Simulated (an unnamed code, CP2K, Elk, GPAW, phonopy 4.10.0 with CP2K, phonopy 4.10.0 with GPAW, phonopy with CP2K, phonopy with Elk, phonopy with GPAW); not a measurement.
# ZnSe (Stilleite): frozen phonons in the unit cell, part 3 of 3

Wanted: relaxed cell and Γ modes of ZnSe (Stilleite), from more than one program.

unnamed code; DFT PBE, scalar-relativistic, plane waves, PAW (first level; the others are named where they enter).

So far, highest optical zone-centre mode (no LO-TO term) (cm⁻¹): step 5 (linear response in the unnamed code, PBE) 195; step 8 (force constants by phonopy, GPAW PBE (own cell)) 197; step 11 (force constants by phonopy, Elk PBE, PBE LAPW, phonopy 4.10.0 with Elk) 198.

**14. From forces to phonons, CP2K PBE DZVP-MOLOPT-SR-GTH**

Level of this step: DFT PBE, Gaussian and plane waves, DZVP-MOLOPT-SR-GTH basis, GTH pseudopotentials (phonopy 4.10.0 with CP2K).

phonons.py

```python
import numpy as np
import phonopy

ph = phonopy.load('phonopy_disp.yaml', produce_fc=False, is_nac=False)
f = np.load('forces.npy')
ph.forces = f - f.mean(axis=1, keepdims=True)
ph.produce_force_constants()
ph.symmetrize_force_constants()
ph.run_qpoints([[0, 0, 0]])
print('THz', np.round(ph.qpoints.frequencies[0], 3))
ph.set_irreps([0, 0, 0], degeneracy_tolerance=0.05)
ph.show_irreps()
```

The run is started by

```
> python phonons.py
```

What it wrote:

```text
THz [-0.    -0.     0.     6.052  6.052  6.052]

-------------------------------
  Irreducible representations
-------------------------------
q-point: [0. 0. 0.]
Point group: -43m
Point group at q-point: -43m

Original rotation matrices:

     1         2         3         4         5         6
 --------  --------  --------  --------  --------  --------
  1  0  0  -1 -1 -1   0  1  0   0  0  1   0  0  1   1  0  0
  0  1  0   0  0  1   1  0  0  -1 -1 -1  -1 -1 -1   0  1  0
  0  0  1   1  0  0  -1 -1 -1   0  1  0   1  0  0  -1 -1 -1

     7         8         9        10        11        12
 --------  --------  --------  --------  --------  --------
[...]
13        14        15        16        17        18
 --------  --------  --------  --------  --------  --------
[...]
19        20        21        22        23        24
[...]
Transformation matrix:

-0.500  0.000 -0.500
 0.000  0.500  0.500
 0.500  0.500  0.000

Rotation matrices after transformation matrix:

     E        S4        C2        S4        C2        sgd
[...]
C2        sgd       C3        sgd       C3        S4
[...]
C3        sgd       C3        S4        C3        S4
 --------  --------  --------  --------  --------  --------
[...]
C3        sgd       C3        sgd       C3        S4
 --------  --------  --------  --------  --------  --------
[...]
0  0  1   0  0 -1   0  0 -1   0  0  1   0  0 -1   0  0  1
 -1  0  0   0 -1  0   1  0  0   0  1  0  -1  0  0   0 -1  0

Character table:

  1 (  -0.000): T2
    ( 3,   0.0) ( 1, 180.0) ( 1, 180.0) ( 1, 180.0) ( 1, 180.0) ( 1,   0.0)
    ( 1, 180.0) ( 1,   0.0) ( 0,   0.0) ( 1,   0.0) ( 0,   0.0) ( 1, 180.0)
    ( 0,   0.0) ( 1,   0.0) ( 0,   0.0) ( 1, 180.0) ( 0,   0.0) ( 1, 180.0)
[...]
4 (   6.052): T2
[...]
( 0,   0.0) ( 1,   0.0) ( 0,   0.0) ( 1, 180.0) ( 0,   0.0) ( 1, 180.0)
    ( 0,   0.0) ( 1,   0.0) ( 0,   0.0) ( 1,   0.0) ( 0,   0.0) ( 1, 180.0)
```

Worked out from the results:

- highest optical zone-centre mode (no LO-TO term): 201.9 cm⁻¹
- lowest optical zone-centre mode: 201.9 cm⁻¹

No LO-TO term; unit eigenvectors of the mass-weighted matrix. Modes at Γ, with each element's share of the kinetic energy:

| mode | frequency (cm⁻¹) | symmetry | Zn % | Se % |
| --- | --- | --- | --- | --- |
| 1 | 0.0 | T2 | 45 | 55 |
| 2 | 0.0 | T2 | 45 | 55 |
| 3 | 0.0 | T2 | 45 | 55 |
| 4 | 201.9 | T2 | 55 | 45 |
| 5 | 201.9 | T2 | 55 | 45 |
| 6 | 201.9 | T2 | 55 | 45 |

The highest optical mode goes from 195 cm⁻¹ in the first level to 202 cm⁻¹ in the same cell.

**15. Side by side: unnamed-code PBE and CP2K PBE DZVP-MOLOPT-SR-GTH 700**

Worked out from the results:

```
root-mean-square difference : 7.3 cm⁻¹
largest difference          : 7.3 cm⁻¹
```

Optical modes, paired by symmetry label. Frequencies side by side, by row:

| q (reciprocal lattice) | mode | unnamed-code PBE (cm⁻¹) | CP2K PBE DZVP-MOLOPT-SR-GTH 700 (cm⁻¹) |
| --- | --- | --- | --- |
| 0 0 0 | 4 | 194.6 | 201.9 |
| 0 0 0 | 5 | 194.6 | 201.9 |
| 0 0 0 | 6 | 194.6 | 201.9 |

The largest difference on the solved modes is 7.3 cm⁻¹, 3.8 % of the first level's highest frequency, on a mode that goes from 195 to 202 cm⁻¹.

**16. Displaced cells: a cutoff far too low**

One setting is spoiled on purpose, to see what the program and the frequencies make of it.

This step: DFT PBE, scalar-relativistic, plane waves, GPAW PAW setups (GPAW 26.7.0).

forces.py

```python
import os
import numpy as np
from ase.io import read, write
from gpaw import GPAW, PW, FermiDirac
from glob import glob
from ase.parallel import parprint, world

def calculator(label):
    return GPAW(mode=PW(120), xc='PBE', kpts={'size': (8, 8, 8), 'gamma': True}, occupations=FermiDirac(0.01),
                convergence={'forces': 1e-4, 'density': 1e-7}, maxiter=200, txt=label + '.txt')

forces = []
for name in sorted(glob('POSCAR-*')):
    atoms = read(name, format='vasp')
    atoms.calc = calculator(name.replace('POSCAR', 'disp'))
    forces.append(atoms.get_forces())
    parprint(name, 'energy', round(atoms.get_potential_energy(), 6), 'eV  largest force', round(float(abs(forces[-1]).max()), 5), 'eV/A', flush=True)
if world.rank == 0:
    np.save('forces.npy', np.array(forces))
```

POSCAR

```
Zn Se
 1.0000000000000000
    -2.8663043849316820    0.0000000000000000    2.8663043849316820
    -0.0000000000000000    2.8663043849316820    2.8663043849316820
    -2.8663043849316820    2.8663043849316820    0.0000000000000000
 Zn  Se 
   1   1
Direct
  0.0000000000000000 -0.0000000000000000  0.0000000000000000
  0.2500000000000000  0.2500000000000000  0.2500000000000000
```

displace.py

```python
import phonopy
from phonopy.interface.calculator import read_crystal_structure, write_supercells_with_displacements

cell, info = read_crystal_structure('POSCAR', interface_mode='vasp')
ph = phonopy.Phonopy(cell, supercell_matrix=[1, 1, 1], primitive_matrix='P')
ph.generate_displacements(distance=0.03)
write_supercells_with_displacements('vasp', ph.supercell, ph.supercells_with_displacements)
ph.save('phonopy_disp.yaml')
print(len(ph.supercells_with_displacements), 'displaced supercells of', len(ph.supercell), 'atoms')
```

The run is started by

```
> python displace.py
> mpirun -n 4 gpaw python forces.py
```

What it wrote:

```text
POSCAR-001 energy 40.719901 eV  largest force 0.12949 eV/A
POSCAR-002 energy 40.719275 eV  largest force 0.11403 eV/A
```

The run ended normally, but on settings that are not sound.

The fault: a cutoff far too low.

The basis can't describe the potentials; the cutoff belongs at or above the value recommended for the files.

**17. From forces to phonons: a cutoff far too low**

phonons.py is that of step 14.

The run is started by

```
> python phonons.py
```

What it wrote:

```text
THz [-0.    -0.     0.     6.253  6.253  6.253]

-------------------------------
  Irreducible representations
-------------------------------
q-point: [0. 0. 0.]
Point group: -43m
Point group at q-point: -43m

Original rotation matrices:

     1         2         3         4         5         6
 --------  --------  --------  --------  --------  --------
  1  0  0  -1 -1 -1   0  1  0   0  0  1   0  0  1   1  0  0
  0  1  0   0  0  1   1  0  0  -1 -1 -1  -1 -1 -1   0  1  0
  0  0  1   1  0  0  -1 -1 -1   0  1  0   1  0  0  -1 -1 -1

     7         8         9        10        11        12
 --------  --------  --------  --------  --------  --------
[...]
13        14        15        16        17        18
 --------  --------  --------  --------  --------  --------
[...]
19        20        21        22        23        24
[...]
Transformation matrix:

-0.500  0.000 -0.500
 0.000  0.500  0.500
 0.500  0.500  0.000

Rotation matrices after transformation matrix:

     E        S4        C2        S4        C2        sgd
[...]
C2        sgd       C3        sgd       C3        S4
[...]
C3        sgd       C3        S4        C3        S4
 --------  --------  --------  --------  --------  --------
[...]
C3        sgd       C3        sgd       C3        S4
 --------  --------  --------  --------  --------  --------
[...]
0  0  1   0  0 -1   0  0 -1   0  0  1   0  0 -1   0  0  1
 -1  0  0   0 -1  0   1  0  0   0  1  0  -1  0  0   0 -1  0

Character table:

  1 (  -0.000): T2
    ( 3,   0.0) ( 1, 180.0) ( 1, 180.0) ( 1, 180.0) ( 1, 180.0) ( 1,   0.0)
    ( 1, 180.0) ( 1,   0.0) ( 0,   0.0) ( 1,   0.0) ( 0,   0.0) ( 1, 180.0)
    ( 0,   0.0) ( 1,   0.0) ( 0,   0.0) ( 1, 180.0) ( 0,   0.0) ( 1, 180.0)
[...]
4 (   6.253): T2
[...]
( 0,   0.0) ( 1,   0.0) ( 0,   0.0) ( 1, 180.0) ( 0,   0.0) ( 1, 180.0)
    ( 0,   0.0) ( 1,   0.0) ( 0,   0.0) ( 1,   0.0) ( 0,   0.0) ( 1, 180.0)
```

The program raised no error, yet the settings are not those of a careful run.

The fault: a cutoff far too low; the solved modes run from 209 to 209 cm⁻¹, where the sound run of this level has 197 to 197 cm⁻¹, in its own cell.

The basis can't describe the potentials; the cutoff belongs at or above the value recommended for the files.

**18. All levels side by side**

Results are set side by side.

Optical modes at the zone centre, no LO-TO term. Levels:

| level | volume (Å³/atom) | highest (cm⁻¹) | median (cm⁻¹) | lowest optical (cm⁻¹) | imaginary modes | CPU time (s) |
| --- | --- | --- | --- | --- | --- | --- |
| unnamed-code PBE | 23.55 | 194.6 | 194.6 | 194.6 | 0 | 65.4 |
| GPAW PBE 600 (own cell) | 23.54 | 197 | 197 | 197 | 0 | – |
| Elk PBE | 23.55 | 197.8 | 197.8 | 197.8 | 0 | – |
| CP2K PBE DZVP-MOLOPT-SR-GTH 700 | 23.55 | 201.9 | 201.9 | 201.9 | 0 | – |

The highest mode spans 194.6 to 201.9 cm⁻¹ over the rows.

**19. Summary of results**

| Property | Result |
| --- | --- |
| space group after relaxation | F-43m |
| volume per atom | 23.5 Å³ |
| gap on the k-mesh | 1.15 eV |
| highest and lowest optical mode, unnamed-code PBE | 195 and 195 cm⁻¹ |
| highest and lowest optical mode, GPAW PBE 600 (own cell) | 197 and 197 cm⁻¹ |
| highest and lowest optical mode, Elk PBE | 198 and 198 cm⁻¹ |
| highest and lowest optical mode, CP2K PBE DZVP-MOLOPT-SR-GTH 700 | 202 and 202 cm⁻¹ |
| highest optical zone-centre mode (no LO-TO term) (first level) | 194.6 cm⁻¹ |

With unnamed-code PBE the optical modes of ZnSe (Stilleite) at the zone centre lie at 195 cm⁻¹, so it is stable at Γ. Without the LO-TO term the highest polar mode is the transverse one. In the first level's cell, Elk PBE misses unnamed-code PBE by 1.7 %, and CP2K PBE DZVP-MOLOPT-SR-GTH 700, the farthest, misses it by 3.8 % of its highest frequency (root mean square). Each in its own relaxed cell, GPAW PBE 600 misses unnamed-code PBE by 1.3 % of its highest frequency (root mean square). Of the further levels GPAW PBE 600 (own cell) and Elk PBE stand closest, 0.46 % apart by the same measure, nearer to each other than either is to the first; both take finite shifts, while the first is linear response. Elk is the one all-electron program here; GPAW PBE 600 (own cell) comes nearest to it, within 0.46 %. The unnamed code's log warns that its response is not converged in the k mesh. Where modes are paired by rank, a crossing of modes can hide larger changes than these shares show. No row of the table has an imaginary mode at the zone centre; other wavevectors were not solved. No LO-TO term was added to the displaced-cell results, so polar modes near Γ lack their splitting. These are harmonic frequencies at zero temperature: anharmonic shifts and linewidths and thermal expansion are left out. The unnamed code's log warns that force constants on this k mesh are to be taken as unconverged.

[Host names and launcher messages were left out of these logs when they were recorded.]

[Logs are printed without paths, hosts, clocks, repeated set-up lines and the standing remarks that a program may print on its own settings, such as how far it seeks lower states.]

[Hosts, paths, dates, database ids (printed as entryN), source tags and the programs' standing remarks are cut or masked in the printed files.]
